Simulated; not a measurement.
# Charge state +1 of Al_H in AlH3 (Fd-3m)

How does the lattice of AlH3 (Fd-3m) respond to Al_H at charge +1, and which states lie at the filling edge? The model is a cell of 128 host atoms with 1 H taken out and 1 Al put in.

Main program and level: unnamed code; plane-wave PAW DFT, LDA, r2SCAN and PBEsol; relaxation and single points of a defect supercell at fixed charge in a uniform background.

Report form: the programs' logs are mostly left out.

## (1) Set-up

The cell holds 128 atoms: 33 Al and 95 H. Cell: a = 12.656 Å, b = 12.656 Å, c = 12.656 Å, α = 60.0°, β = 60.0°, γ = 60.0°. It derives from AlH3 (space group Fd-3m). Nearest the centre at fractional (0.349, 0.349, 0.651): Al22 at 0.00 Å, Al19 at 1.71 Å, Al20 at 1.71 Å, H13 at 2.33 Å, H15 at 2.33 Å, H32 at 2.33 Å, H30 at 2.33 Å, H25 at 2.50 Å. The cell carries charge +1.

The host's dielectric constants go in as inputs: 3.71 for the electrons alone, 7.72 with the ions, computed on the host (DFPT, LDA).

The cell's shortest repeat is 12.7 Å.

The total moment is held at 1 μB.

## (2) Relaxation, LDA

Random displacements of about 0.03 Å break the site symmetry at the start, so that the relaxation can reach a distorted minimum if there is one. Forces are taken at the zone centre alone. The cell holds 1 electron fewer than the neutral one, with a uniform background that keeps it neutral on the whole. The electron count is odd, so at least one spin is unpaired; this run locks the moment at 1 μB.

The input, qp1_M1.relax/input.yaml:

```yaml
crystal:
  lattice:
    - [0.0, 4.47456488, 4.47456488]
    - [4.47456488, 0.0, 4.47456488]
    - [4.47456488, 4.47456488, 0.0]
  atoms:
    - { symbol: Al, position: [0.125, 0.625, 0.625] }
    - { symbol: Al, position: [0.625, 0.125, 0.625] }
    - { symbol: Al, position: [0.625, 0.625, 0.125] }
    - { symbol: Al, position: [0.625, 0.625, 0.625] }
    - { symbol: H, position: [0.30253662, 0.30253662, 0.69746338] }
    - { symbol: H, position: [0.69746338, 0.69746338, 0.30253662] }
    - { symbol: H, position: [0.30253662, 0.69746338, 0.30253662] }
    - { symbol: H, position: [0.69746338, 0.30253662, 0.69746338] }
    - { symbol: H, position: [0.69746338, 0.30253662, 0.30253662] }
    - { symbol: H, position: [0.30253662, 0.69746338, 0.69746338] }
    - { symbol: H, position: [0.94746338, 0.94746338, 0.55253662] }
    - { symbol: H, position: [0.55253662, 0.55253662, 0.94746338] }
    - { symbol: H, position: [0.94746338, 0.55253662, 0.94746338] }
    - { symbol: H, position: [0.55253662, 0.94746338, 0.55253662] }
    - { symbol: H, position: [0.55253662, 0.94746338, 0.94746338] }
    - { symbol: H, position: [0.94746338, 0.55253662, 0.55253662] }
  supercell: [2, 2, 2]
  defects: [{ substitution: { at: 21, symbol: Al } }]
total_charge: 1
basis:
  ecutwfc: 420
  xc_grid: 2
hamiltonian:
  xc: lda
kpoints:
  mp_grid: { grid: [1, 1, 1] }
magnetization:
  spin_polarized: true
  initial_magnetization: 1
  spin_locking: { lock_magnetization: hard }
scf:
  occupations: { method: fixed }
  max_iter: 60
output:
  forces: true
  charged_corrections: { epsilon: 3.71, static_epsilon: 7.72 }
relax:
  f_tol: 0.02
  max_steps: 80
  random_displacement: { amplitude: 0.03, seed: 450 }
checkpoint:
  write: "../qp1_M1.relax.run"
  compress: false
  write_wavefunctions: true
  write_every: 100000
```

On the command line:

```
$ dft run input.yaml --threads 4 --pin off --max-ram 6594MiB --backend cpu --events-out ev --progress --plain --runs-dir out
```

It took 2.6 min on 4 threads of Arm Neoverse V2, shared host; peak memory 2 GiB.

Relaxation path:

```csv
step,energy less that of the first step (eV),largest force component (eV/Å)
1,0.0000,15.3707
2,-7.3713,7.5280
3,-10.2571,4.0254
4,-11.5884,3.8418
5,-12.4337,2.4904
6,-12.9533,1.4325
7,-13.2771,0.7506
8,-13.4688,0.2960
9,-13.5869,0.2036
10,-13.6487,0.1629
11,-13.6578,0.1066
12,-13.6626,0.0653
13,-13.6673,0.0332
14,-13.6677,0.0153
```

The atoms that moved most (Å, from the sites as typed, ahead of the random displacement, the mean shift of all atoms taken out):

```csv
atom,dx,dy,dz,length
Al22,0.402,0.390,1.589,1.684
H27,-0.204,-0.206,-0.064,0.297
Al20,0.029,0.028,-0.238,0.241
H32,-0.031,-0.192,0.037,0.198
H30,-0.183,-0.031,0.033,0.189
H25,0.080,0.081,0.066,0.131
H23,0.079,0.079,0.065,0.129
H26,0.091,-0.018,-0.076,0.120
```

The largest force component ends at 0.0153 eV/Å, within the tolerance of 0.02 eV/Å. The energy fell by 13.67 eV, counted from the randomly displaced start.

Neighbours of Al22 at the end:

```csv
atom,distance (Å)
H30,1.977
H32,1.978
H27,2.387
H57,2.579
H87,2.592
Al20,2.693
H15,2.883
H13,2.892
```

## (3) Levels and charges at this geometry

This run also reports how far each state near the gap is spread, and the spin density at the nuclei.

The input, qp1_M1.point/input.yaml:

```yaml
crystal:
  checkpoint: "../qp1_M1.relax.run"
  host: checkpoint
total_charge: 1
basis:
  ecutwfc: 420
  xc_grid: 2
hamiltonian:
  xc: lda
kpoints:
  mp_grid: { grid: [1, 1, 1] }
magnetization:
  spin_polarized: true
  initial_magnetization: 1
  spin_locking: { lock_magnetization: hard }
scf:
  occupations: { method: fermi_dirac, width: 0.01 }
  max_iter: 60
output:
  forces: true
  eigenvalues: true
  charged_corrections:
    epsilon: 3.71
    static_epsilon: 7.72
    defect_position: [0.347455, 0.347455, 0.652545]
  eigenstates: { localisation: true }
  populations: true
  efg: {}
checkpoint:
  write: "../qp1_M1.point.run"
  compress: false
  write_wavefunctions: false
  write_every: 100000
```

Wall time 33 s (4 threads); peak memory 2.1 GiB; 2.1 min of CPU time.

States next to the filling edge at the first k-point, on the run's own zero (eigenstates.tsv). The participation number counts the atoms that a state is spread over, of 128; bands count from 0.

```csv
spin,band,energy (eV),occupation,participation,largest share on,share
down,90,-1.257,1.00,42.3,H111,0.06
down,91,-1.250,1.00,37.4,H104,0.07
down,92,-1.247,1.00,36.0,H108,0.10
down,93,-0.600,1.00,10.6,Al22,0.29
down,94,0.027,1.00,74.0,H109,0.02
down,95,0.044,1.00,36.6,Al22,0.13
down,96,1.406,0.00,15.4,Al22,0.17
down,97,2.676,0.00,57.2,Al22,0.06
down,98,2.787,0.00,67.5,Al22,0.05
down,99,2.849,0.00,77.7,Al51,0.03
down,100,2.872,0.00,78.4,Al20,0.04
up,91,-1.253,1.00,37.6,H104,0.07
up,92,-1.251,1.00,36.0,H108,0.10
up,93,-0.747,1.00,11.1,Al22,0.28
up,94,-0.006,1.00,41.7,Al22,0.11
up,95,0.018,1.00,73.7,H111,0.02
up,96,1.004,1.00,15.5,Al22,0.17
up,97,2.634,0.00,53.8,Al22,0.06
up,98,2.753,0.00,62.1,Al22,0.06
up,99,2.822,0.00,81.2,Al20,0.04
up,100,2.830,0.00,76.4,Al83,0.03
up,101,2.854,0.00,69.3,Al19,0.03
```

Under LDA at the zone centre alone, the highest filled state is spin up, spread over 16 of 128 atoms, and the lowest empty one, 0.40 eV above it, is spin down, spread over 15 of 128 atoms.

Löwdin populations of the atoms near the centre, and their excess over far atoms of the same element, which can also hold differences between inequivalent host sites (the log counts sites from 0):

```csv
atom,distance from the centre (Å),electrons,excess
Al19,1.65,2.472,0.142
Al22,1.68,2.676,0.346
Al20,1.85,2.405,0.075
H32,2.15,1.154,-0.037
H30,2.16,1.154,-0.037
H13,2.26,1.175,-0.015
H15,2.26,1.175,-0.015
H25,2.40,1.188,-0.002
```

The atoms' spheres hold 0.26 of the 1 μB, none over 0.04 μB.

Isotropic hyperfine couplings from the contact spin densities (Fermi contact term with core polarisation, no dipolar part), the largest:

```csv
atom,isotope,distance from the centre (Å),contact spin density (e/Å³),A (MHz)
Al20,27Al,1.85,1.48,256.1
Al22,27Al,1.68,1.11,192.1
Al19,27Al,1.65,0.820,141.6
H27,1H,3.60,0.0689,45.7
H25,1H,2.40,0.0476,31.5
H23,1H,2.40,0.0476,31.5
H26,1H,2.62,0.0464,30.8
H24,1H,2.62,0.0460,30.4
Al17,27Al,3.36,0.172,29.8
Al18,27Al,3.35,0.171,29.5
```

## (4) Single point, r2SCAN

r2SCAN on the same structure is run to see how far the result rests on the functional, though not on the errors that semilocal functionals share. This run also reports how far each state near the gap is spread, and the spin density at the nuclei.

qp1_M1.r2scan/input.yaml, as its differences from qp1_M1.point/input.yaml of step 3:

```diff
@@ -5,6 +5,6 @@
 basis:
-  ecutwfc: 420
+  ecutwfc: 500
   xc_grid: 2
 hamiltonian:
-  xc: lda
+  xc: r2scan
 kpoints:
@@ -28,4 +28,8 @@
   efg: {}
+  band_densities: [{ bands: [v1, v1] }, { bands: [c1, c1] }]
+  write_density: true
+  write_potential: true
+  volumetric_format: npy
 checkpoint:
-  write: "../qp1_M1.point.run"
+  write: "../qp1_M1.r2scan.run"
   compress: false
```

Run time: 92 s. Hardware: 4 threads; peak memory 3.4 GiB.

Under r2SCAN at the zone centre alone the largest force component on this structure is 0.14 eV/Å, so it isn't at rest in these settings.

Under r2SCAN at the zone centre alone, the highest filled state is spin up, spread over 13 of 128 atoms, and the lowest empty one, 1.20 eV above it, is spin down, spread over 13 of 128 atoms.

The atoms' spheres hold 0.23 of the 1 μB, none over 0.04 μB.

Contact couplings A = (2/3) μ0 ge μB gN μN ρs / (2S h), for each element's most abundant magnetic isotope:

```csv
atom,isotope,distance from the centre (Å),contact spin density (e/Å³),A (MHz)
Al20,27Al,1.85,1.48,255.1
Al22,27Al,1.68,1.24,214.8
Al19,27Al,1.65,0.780,134.7
H27,1H,3.60,0.0666,44.1
H25,1H,2.40,0.0545,36.1
```

Spin density in the ac plane at fractional y = 0.349, through the centre, with atoms of Al and H within 0.45 Å of it.

Ten even steps from '0' (-0.01 e/Å³) to '9' (0.11 e/Å³), each cell a mean:
```
111111111111111111111111111111111111
111111111111111111111111111111111111
111222111111111111111111111111111111
111222111111111111111111111111111111
111111111211111111111111111111111111
111111112465421111111111111111111111
111221112589952112211111111111111111
111222112479984101221111111111111111
111122211368975200122111111111111111
111111111125664200011111111111111111
111111111111232100011111111111111111
111111111111111100001111111111111111
111111111111111111111111111111111111
111111111111111111111111111111111111
111111111111111111111111111111111111
111111111111111111111111111111111111
111111111111111111111111111111111111
111111111111111111111111111111111111
111111111111111111111111111111111111
111111111111111111111111111111111111
111111111111111111111111111111111111
111111111111111111111111111111111111
111111111111111111111111111111111111
111111111111111111111111111111111111
```
Columns run along a (12.7 Å), rows up along c (12.7 Å). Atoms in or near the plane, at fractional coordinates: Al at (0.06, 0.31), Al at (0.31, 0.07), Al at (0.31, 0.32), H at (0.35, 0.15), H at (0.15, 0.15), H at (0.15, 0.35), Al at (0.06, 0.81), Al at (0.31, 0.56), H at (0.15, 0.66), H at (0.14, 0.86), Al at (0.56, 0.31), Al at (0.81, 0.06), Al at (0.81, 0.31), H at (0.85, 0.15) and more.

## (5) Single point, PBEsol

PBEsol on the same structure is run to see how far the result rests on the functional, though not on the errors that semilocal functionals share.

The input, qp1_M1.pbesol/input.yaml:

```yaml
crystal:
  checkpoint: "../qp1_M1.relax.run"
  host: checkpoint
total_charge: 1
basis:
  ecutwfc: 420
  xc_grid: 2
hamiltonian:
  xc: pbesol
kpoints:
  mp_grid: { grid: [1, 1, 1] }
magnetization:
  spin_polarized: true
  initial_magnetization: 1
  spin_locking: { lock_magnetization: hard }
scf:
  occupations: { method: fermi_dirac, width: 0.01 }
  max_iter: 60
output:
  forces: true
  eigenvalues: true
  charged_corrections:
    epsilon: 3.71
    static_epsilon: 7.72
    defect_position: [0.347455, 0.347455, 0.652545]
checkpoint:
  read: "../qp1_M1.relax.run"
  write: "../qp1_M1.pbesol.run"
  compress: false
  write_wavefunctions: false
  write_every: 100000
```

The job ended after 19 s (4 threads; peak memory 2.3 GiB; 72 s of CPU time).

Under PBEsol at the zone centre alone the largest force component on this structure is 0.05 eV/Å. Filled and empty levels lie 0.59 eV apart, against 0.40 eV under LDA at the same k-points.

The atoms' spheres hold 0.24 of the 1 μB, none over 0.04 μB.

From the caveats of place-levels on the LDA run of this state at the zone centre alone, each cut to its opening words:

- charge +1 (1 μB): how wide its charge is, is not read beside other atoms or cores, and a band state would take no correction
- charge +1 (1 μB): its only k-point is the zone centre, where a defect's energies can be off by tenths of an eV or more
- charge +1 (1 μB): its alignment with the host at atomic sites is doubtful: the mean over the far sites moves by +0.0581 eV from their farther parts to their nearer, more than [...]
- charge +1 (1 μB): its displacements don't fall off away from the defect: farther atoms stand 0.018 Å off the host's places

## (6) Summary of results

```json
{"charge": "+1", "total moment": "1.00 μB, locked in the input", "energy gained in the first finished relaxation of this state as set up": "13.67 eV, from the randomly displaced start", "largest displacement from the ideal sites (LDA)": "1.68 Å", "neighbours of Al22 (LDA)": "H 1.98, H 1.98, H 2.39, H 2.58, H 2.59, Al 2.69 Å", "move of Al22 off its site": "1.68 Å", "highest filled state at the first k-point (LDA, zone centre alone)": "spin up, spread over 16 of 128 atoms", "lowest empty state at the first k-point (LDA, zone centre alone)": "0.40 eV above it, spin down, spread over 15 of 128 atoms", "largest contact hyperfine coupling (LDA, zone centre alone)": "256 MHz (27Al, Al20)", "highest filled state at the first k-point (r2SCAN, zone centre alone)": "spin up, spread over 13 of 128 atoms", "lowest empty state at the first k-point (r2SCAN, zone centre alone)": "1.20 eV above it, spin down, spread over 13 of 128 atoms", "largest contact hyperfine coupling (r2SCAN, zone centre alone)": "255 MHz (27Al, Al20)"}
```

**Reading.** At charge +1 the cell relaxes by 13.67 eV from its start (a figure that depends in part on that start) in its first finished relaxation; after the last one (LDA) atoms stand up to 1.68 Å from the ideal sites; at the first k-point (LDA, zone centre alone) the highest filled state is spread over 16 of 128 atoms and the lowest empty one lies 0.40 eV above it. place-levels (LDA) holds charge +1 at 1 μB, and puts (+2/+1) at 1.02 eV (no change of the lowest state) and (+1/0) at 0.75 eV (no change of the lowest state) above the valence top, with a gap of 2.85 eV. The energy fell by 13.668 eV from the randomly displaced start; against the sites as typed, Al22 ends farthest off, by 1.68 Å, once the mean shift is taken out. Al22 ends 1.68 Å from where it was put, so the defect's name tells the start alone. Under r2SCAN at the zone centre alone the largest force component on this structure is 0.14 eV/Å, so it isn't at rest in these settings. Keep in mind (LDA results): sampling at the zone centre alone can move energies of charged and open-shell states by tenths of an eV or more in cells of this size; LDA makes the gap too small and tends to spread out bound carriers.

[Logs are printed without paths, hosts, clocks, repeated set-up lines and the standing remarks that a program may print on its own settings, such as how far it seeks lower states.]

[Hosts, paths, dates, database ids (printed as entryN), source tags and the programs' standing remarks are cut or masked in the printed files.]

[A defect's name tells the site on which it was built; relaxed atoms can leave that site.]

[For some hosts the program warned that the k-mesh of the response run may be too coarse for force constants and the static dielectric constant; such warnings are not shown here.]
